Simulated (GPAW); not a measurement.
An input for GPAW 26.7.0 (Te2Mo):

```python
import json
import numpy as np
from gpaw.mpi import world
from gpaw.response.g0w0 import G0W0

gw = G0W0('full.gpw',
    filename='gw',
    kpts=[0, 9],
    bands=(11, 15),
    ecut=48,
    nbands=118,
    truncation='2D',
    integrate_gamma='sphere',
    q0_correction=True,
    frequencies={'type': 'nonlinear', 'domega0': 0.15, 'omega2': 15.0},
    eta=0.1,
    nblocksmax=True)
gw.calculate()
res = {mode: {k: v for k, v in r.items() if k != 'sigma_eskwn'}
       for mode, r in gw.all_results.items()}

if world.rank == 0:
    with open('result.json', 'w') as f:
        json.dump(res, f, default=lambda x: x.tolist())
```

```sh
mpirun -n 4 gpaw python run.py
```

The stored states that it reads are on a 12×12×1 mesh. The cell holds 3 atoms: 2 Te and 1 Mo. Its edges and angles: a = 3.518 Å, b = 3.518 Å, c = 14.600 Å, α = 90.0°, β = 90.0°, γ = 120.0°. It derives from Te2Mo. Vacuum lies along c.

How long will it take on 4 MPI ranks of Arm Neoverse V1, shared host, and how much memory?

It took 6.5 min; on shared hardware allow 3.3 min to 13 min. Peak host memory was 2.5 GiB.

The screening grows as filled bands × empty bands × pairs of k points, times the square of the screening basis for the matrix.

[Paths, hosts, dates, memory and timing lines, banners, echoed tables and standing remarks are left out of the program output.]

[Logs are printed without paths, hosts, clocks, repeated set-up lines and the standing remarks that a program may print on its own settings, such as how far it seeks lower states.]

[Runs of the session that timed out or met a known fault of the program may be left out.]

[Hosts, paths, dates, database ids (printed as entryN), source tags and the programs' standing remarks are cut or masked in the printed files.]
